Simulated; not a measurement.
# Angle-resolved view of monolayer TlF, part 2 of 2

Aim: the bands that angle-resolved photoemission would see on monolayer TlF, and the vacuum level. Spin–orbit coupling is left out of the bands unless a step names it.

DFT, LDA, plane-wave PAW, default files, scalar-relativistic.

So far, gap on the k-mesh (eV): step 2 (the crystal that the slab is cut from) 1.60.

## (4) Bands by layer (continued)

The intensity has structure finer than the step of the table below, so its rows give means over 1 eV, whole bins alone (the curve runs from -22.5 to 1.39 eV). Peaks (eV: height): F K -2.2: 99.8, -0.2: 30.0; F K, E along x -2.1: 104; F K, E along y -2.2: 99.2; F K, E along z -2.4: 105, -0.3: 37.0.

Shapes are the site's partial DOS without matrix elements, which overweights lines from ligand s bands. Table of intensity by emission energy less the core level's binding energy, zero at the valence-band maximum; means over each step; values in % of the unpolarised maximum:

| emission energy less the core level's binding energy (eV) | F K | F K, E along x | F K, E along y | F K, E along z |
| --- | --- | --- | --- | --- |
| -22 | 0.0413 | 0.0389 | 0.0402 | 0.0447 |
| -21 | 0.0486 | 0.0440 | 0.0462 | 0.0556 |
| -20 | 0.0540 | 0.0494 | 0.0517 | 0.0610 |
| -19 | 0.0584 | 0.0555 | 0.0571 | 0.0625 |
| -18 | 0.0659 | 0.0634 | 0.0649 | 0.0693 |
| -17 | 0.0761 | 0.0733 | 0.0751 | 0.0797 |
| -16 | 0.0894 | 0.0861 | 0.0883 | 0.0938 |
| -15 | 0.107 | 0.103 | 0.106 | 0.113 |
| -14 | 0.131 | 0.126 | 0.130 | 0.139 |
| -13 | 0.167 | 0.158 | 0.164 | 0.178 |
| -12 | 0.224 | 0.210 | 0.220 | 0.242 |
| -11 | 0.336 | 0.309 | 0.328 | 0.371 |
| -10 | 0.685 | 0.608 | 0.662 | 0.784 |
| -9 | 2.48 | 2.11 | 2.37 | 2.95 |
| -8 | 1.94 | 1.64 | 1.84 | 2.33 |
| -7 | 1.26 | 1.14 | 1.22 | 1.42 |
| -6 | 2.62 | 2.30 | 2.51 | 3.05 |
| -5 | 15.0 | 12.5 | 14.2 | 18.3 |
| -4 | 20.3 | 20.1 | 21.0 | 19.7 |
| -3 | 46.7 | 47.6 | 46.1 | 46.3 |
| -2 | 72.3 | 77.0 | 72.4 | 67.6 |
| -1 | 18.1 | 19.8 | 19.7 | 14.8 |
| 0 | 19.4 | 16.7 | 18.9 | 22.7 |

Sums over each group's atoms; left-over states aren't shared out by site. Site centres, by row:

```
  group  element  shell  occupied states  centre of occupied part (eV)  centre up to the window's top (eV)
layer 1       Tl     6s            3.513                        -2.639                              -1.856
layer 1       Tl     6p            1.519                        -5.507                               3.125
layer 1       Tl     5d            19.97                        -8.507                              -8.495
layer 1        F     2s            3.789                        -20.06                              -18.99
layer 1        F     2p            11.13                        -2.583                              -2.206
layer 2        F     2s            3.789                        -20.06                              -18.99
layer 2        F     2p            11.13                        -2.584                              -2.207
layer 3       Tl     6s            3.513                        -2.642                              -1.859
layer 3       Tl     6p            1.519                        -5.507                               3.125
layer 3       Tl     5d            19.97                        -8.509                              -8.498
```

The spectra weight each projected shell by its atomic cross section (Dirac–Hartree–Slater) and angular factor, for unpolarised light with the analyser at 60° from the beam. Broadening, on top of any smearing of the DOS itself: a Gaussian of 0.15 eV and a Lorentzian of 0.05 eV plus 0.08 times the binding energy (full widths), Fermi edge at 77 K. Each atom is damped by exp[−depth/(λ cos θ)], θ = 45° from the normal, λ from the universal curve. Curves are cut 10 eV under the photon energy, above any shell that the free atom's threshold puts out of reach, or at the lower edge of the window: 7.5 eV at 21.2 eV, 22.5 eV at 40.8 eV, 22.5 eV at 60 eV, 22.5 eV at 1486.7 eV and 22.5 eV at 5414.7 eV. Dipole terms alone, which is rough above 3 keV; no background, satellites or final-state effects.

How the area divides among the shells (%):

| shell | 21.2 eV | 40.8 eV | 60 eV | 1486.7 eV | 5414.7 eV |
| --- | --- | --- | --- | --- | --- |
| Tl 6s | 3.2 | 0.1 | 0.1 | 2.1 | 4.4 |
| Tl 6p | 3.5 | 0.2 | 0.1 | 0.4 | 0.8 |
| Tl 5d | 0.0 | 83.3 | 76.0 | 88.4 | 90.5 |
| F 2s | 0.0 | 0.8 | 2.4 | 7.3 | 4.0 |
| F 2p | 93.3 | 15.6 | 21.4 | 1.8 | 0.3 |

Regions along c: top from 10.1 to 14.7 Å, middle from 8.5 to 9.9 Å, bottom from 3.7 to 7.9 Å. The top region's edge passes close to a layer, so the weights are only a guide.

States with weight above 0.08 nearest the zero at X of the zone, within the window kept, -4.8 to 6.5 eV (levels that the program groups as degenerate share a row):

```csv
E (eV),"weight, total","weight, top","weight, middle","weight, bottom"
-4.63,2.00,0.64,0.53,0.35
-4.28,2.00,0.64,0.49,0.29
-3.04,2.00,0.55,0.52,0.14
-2.48,2.00,0.58,0.66,0.25
-2.31,2.00,0.57,0.46,0.12
-1.96,2.00,0.54,0.59,0.13
-0.78,2.00,0.70,0.31,0.39
-0.17,2.00,0.76,0.32,0.49
5.19,2.00,0.79,0.28,0.66
5.41,2.00,0.68,0.47,0.56
```

States with weight above 0.08 nearest the zero at Γ of the zone, within the window kept, -4.8 to 6.5 eV (levels that the program groups as degenerate share a row):

```
E (eV)  weight, total  weight, top  weight, middle  weight, bottom
 -2.79           1.00         0.31            0.29            0.17
 -2.63           1.00         0.27            0.25            0.04
 -2.61           1.00         0.29            0.20            0.06
 -2.52           1.00         0.27            0.30            0.07
 -2.51           1.00         0.30            0.23            0.08
 -2.19           1.00         0.28            0.24            0.05
 -2.13           1.00         0.28            0.22            0.03
 -0.59           1.00         0.36            0.24            0.21
 -0.35           1.00         0.37            0.14            0.30
 -0.28           1.00         0.42            0.14            0.27
```

States with weight above 0.08 nearest the zero at Y of the zone, within the window kept, -4.8 to 6.5 eV (levels that the program groups as degenerate share a row):

```csv
E (eV),"weight, total","weight, top","weight, middle","weight, bottom"
-2.43,1.00,0.26,0.35,0.15
-2.43,1.00,0.32,0.35,0.13
-2.29,1.00,0.20,0.22,0.06
-2.29,1.00,0.37,0.22,0.03
-2.00,1.00,0.21,0.30,0.08
-1.99,1.00,0.33,0.30,0.06
-0.71,1.00,0.24,0.15,0.23
-0.71,1.00,0.45,0.15,0.15
-0.14,1.00,0.30,0.16,0.30
-0.14,1.00,0.47,0.16,0.20
```

States with weight above 0.08 nearest the zero at S of the zone, within the window kept, -4.8 to 6.5 eV (levels that the program groups as degenerate share a row):

```csv
E (eV),"weight, total","weight, top","weight, middle","weight, bottom"
-4.82,2.00,0.55,0.50,0.34
-4.81,2.00,0.72,0.50,0.26
-2.28,2.00,0.46,0.69,0.26
-2.28,2.00,0.65,0.69,0.19
-2.02,2.00,0.19,0.48,0.13
-2.02,2.00,0.89,0.48,0.04
-0.04,2.00,0.31,0.26,0.80
-0.04,2.00,1.20,0.26,0.19
3.50,2.00,0.28,0.25,1.03
3.50,2.00,1.38,0.25,0.20
```

The largest force component on a free atom is 0.047 eV/Å, a little over the usual target of 0.03 eV/Å.

## (5) Density and potential on the grid

The density, the localisation function and the potential are written on the grid, to look at the bonding.

input.yaml reads:

```yaml
crystal:
  lattice:
    - [5.1848, 0.0, 0.0]
    - [0.0, 5.1916, 0.0]
    - [0.0, 0.0, 18.1240054]
  atoms:
    - { symbol: Tl, position: [0.25, 0.7387024096, 0.5928770965] }
    - { symbol: Tl, position: [0.75, 0.2612975904, 0.5928770965] }
    - { symbol: F, position: [0.25, 0.2083642861, 0.5560954967] }
    - { symbol: F, position: [0.75, 0.7916357139, 0.5560954967] }
    - { symbol: F, position: [0.25, 0.7089298248, 0.4620321758] }
    - { symbol: F, position: [0.75, 0.2910701752, 0.4620321758] }
    - { symbol: Tl, position: [0.25, 0.2387496198, 0.4252319561] }
    - { symbol: Tl, position: [0.75, 0.7612503802, 0.4252319561] }
kpoints:
  mp_grid: { grid: [6, 6, 1] }
scf:
  occupations: { method: fermi_dirac, width: 0.02 }
  n_extra_bands: 8
hamiltonian:
  xc: lda
  pseudopotentials: { kind: paw }
output:
  forces: true
  write_density: true
  write_potential: true
  elf: true
  volumetric_format: npy
efield:
  axis: 3
  dipole_correction: true
```

Command:

```console
$ dft run input.yaml --threads 4 --pin off --max-ram 12288MiB --backend cpu --events-out ev --progress --plain --runs-dir out
```

Elapsed: 5.1 s, on 4 threads of AMD EPYC 9R14 (Zen 4), shared host; peak memory 0.97 GiB; 19 s of CPU time.

This step gave:

* ionisation potential, upper face: 6.110 eV
* upper vacuum level less the lowest empty level (Kohn–Sham affinity): 2.611 eV
* ionisation potential, lower face: 6.107 eV

Valence density in the cb plane at fractional x = 0.250, with atoms of Tl and F within 0.2 Å of it. It is the smooth field of the valence electrons, not physical close to the nuclei.

Values in units of 1e0 e/Å³, 7 rows by 16 columns, each cell a mean:
```
0.0 0.0 0.0 0.0 0.0 0.0 0.1 0.3 0.2 1.1 0.3 0.0 0.0 0.0 0.0 0.0
0.0 0.0 0.0 0.0 0.0 0.0 0.3 5.0 0.7 5.1 0.9 0.0 0.0 0.0 0.0 0.0
0.0 0.0 0.0 0.0 0.0 0.0 0.2 3.6 0.5 2.6 0.5 0.0 0.0 0.0 0.0 0.0
0.0 0.0 0.0 0.0 0.0 0.0 0.2 0.3 0.1 0.2 0.1 0.0 0.0 0.0 0.0 0.0
0.0 0.0 0.0 0.0 0.0 0.1 2.4 1.5 1.0 0.9 0.0 0.0 0.0 0.0 0.0 0.0
0.0 0.0 0.0 0.0 0.0 0.1 3.7 2.4 3.7 3.4 0.0 0.0 0.0 0.0 0.0 0.0
0.0 0.0 0.0 0.0 0.0 0.1 0.7 0.5 0.5 0.5 0.0 0.0 0.0 0.0 0.0 0.0
```
Columns run along c (18.1 Å), rows up along b (5.2 Å). Atoms in or near the plane, at fractional coordinates: Tl at (0.59, 0.74), F at (0.56, 0.21), F at (0.46, 0.71), Tl at (0.43, 0.24).

Electrostatic potential energy in the cb plane at fractional x = 0.250, with atoms of Tl and F within 0.2 Å of it. With pseudopotentials it is smooth inside the atoms' cores, unlike the true potential.

Ten even steps from '0' (-43 eV) to '9' (4 eV), each cell a mean:
```
99999999999999999999999987678999999999999999
99999999999999999999899851027999999999999999
99999999999999999994138720004899999999999999
99999999999999999992018820005899999999999999
99999999999999999997469862137999999999999999
99999999999999999999999987789999999999999999
99999999999999999866899999999999999999999999
99999999999999998300489988999999999999999999
99999999999999996000069512899999999999999999
99999999999999996000168301799999999999999999
99999999999999998411489745999999999999999999
99999999999999999877899999999999999999999999
```
Columns run along c (18.1 Å; values clipped at the 3rd and 97th percentile), rows up along b (5.2 Å). Atoms in or near the plane, at fractional coordinates: Tl at (0.59, 0.74), F at (0.56, 0.21), F at (0.46, 0.71), Tl at (0.43, 0.24).

ELF in the cb plane at fractional x = 0.250, with atoms of Tl and F within 0.2 Å of it. It is the smooth field of the valence electrons, not physical close to the nuclei.

Ten even steps from '0' (0.00) to '9' (0.79), each cell a mean:
```
00000000000000112111110013445553100000000000
00000000000000000036872144345676410000000000
00000000000000000279995241025677620000000000
00000000000000000289796241025677520000000000
00000000000000000149995144455676310000000000
00000000000000111112441023455553100000000000
00000000000013555443210111112110000000000000
00000000000136765533421687410000000000000000
00000000000257765300334999830000000000000000
00000000000147765300324979940000000000000000
00000000000035765544423899610000000000000000
00000000000002455544211343111210000000000000
```
Columns run along c (18.1 Å), rows up along b (5.2 Å). Atoms in or near the plane, at fractional coordinates: Tl at (0.59, 0.74), F at (0.56, 0.21), F at (0.46, 0.71), Tl at (0.43, 0.24).

## (6) What came out

```json
{"ionisation potential": "6.09 eV", "electron affinity (Kohn–Sham)": "2.65 eV", "Tl 5d centre of the filled part above −10 eV, from the plotted curve, layer 3": "-8.49 eV", "Tl 5d centre of the filled part above −10 eV, from the plotted curve, layer 1": "-8.49 eV"}
```

The valence top of monolayer TlF lies 6.09 eV below the vacuum and the lowest empty level 2.65 eV. The gap on the path is nearly direct (the least direct gap, at a point between Y and S, is within 0.03 eV). The scalar-relativistic gap is 1.84 eV wider than in the crystal as given, the usual direction, since the bands that disperse along the stacking narrow in few sheets; relaxation of the sheet may add to it. At 1486.7 eV the valence spectrum has its highest listed peak within 13 eV at 8.6 eV (Tl 5d). The shell named is the one with most of the intensity, cross sections included, not always the one with most states there. Where the k-mesh misses a band edge that the path finds, ionisation potential and affinity are moved to the path's edges (step: bands). Semilocal functionals put filled localised shells such as Tl 5d too near the top of the filled states. Spin–orbit coupling is left out, which matters for the heavy atoms here. The affinity uses the Kohn–Sham gap, which is too small, so the true affinity is lower and the true ionisation potential usually higher.

[Logs are printed without paths, hosts, clocks, repeated set-up lines and the standing remarks that a program may print on its own settings, such as how far it seeks lower states.]

[Hosts, paths, dates, database ids (printed as entryN), source tags and the programs' standing remarks are cut or masked in the printed files.]

[Maps of the electrostatic potential energy from the program leave out the sawtooth potential of an applied field or a dipole correction, so their vacuum need not be flat; work functions include it.]
